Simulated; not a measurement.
```
Monolayer T-TiS2, strain +1 %: surface electronic structure
1.0
     3.44612    0.00000    0.00000
    -1.72306    2.98443    0.00000
     0.00000    0.00000   17.84750
S Ti
2 1
Direct
  0.33333 0.66667 0.57714
  0.66667 0.33333 0.42286
  0.00000 0.00000 0.50000
# method: DFT, PBEsol, plane-wave PAW, scalar-relativistic; PAW set soft_1
# program: unnamed code
# settings of one run: cutoff 420 eV, 12×12×1 k-mesh, Fermi-Dirac occupations, smearing width 0.02 eV, photon energies (21.2, 150, 1486.7, 9251.7) eV, gaussian fwhm 0.1 eV, lorentzian fwhm at zero 0.1 eV, lorentzian slope 0.05 eV per eV, sample temperature 300 K, light linear, emission gaussian fwhm 0.3 eV, DOS method Gaussian, spectral half width 0.2 eV, supercell matrix ([1, 0, 0], [0, 1, 0], [0, 0, 1]), primitive lattice ([3.44612, 0.0, 0.0], [-1.72306, 2.984427, 0.0], [0.0, 0.0, 17.8475]) Å, paw, PAW set soft 1
# cost: 2 runs, 6.1 s in all on 4 threads of Intel Xeon Platinum 8259CL at 2.50GHz (Skylake/Cascade Lake), shared host (the runs of this entry)
# notes: The program’s warnings: xc potential rough in thin density. The affinity uses the Kohn–Sham gap, which is too small, so the true affinity is lower and the true ionisation potential usually higher.
# ionisation potential: 5.89 eV
# electron affinity (Kohn–Sham): 5.71 eV
```

[Logs are printed without paths, hosts, clocks, repeated set-up lines and the standing remarks that a program may print on its own settings, such as how far it seeks lower states.]

[Hosts, paths, dates, database ids (printed as entryN), source tags and the programs' standing remarks are cut or masked in the printed files.]

[Maps of the electrostatic potential energy from the program leave out the sawtooth potential of an applied field or a dipole correction, so their vacuum need not be flat; work functions include it.]
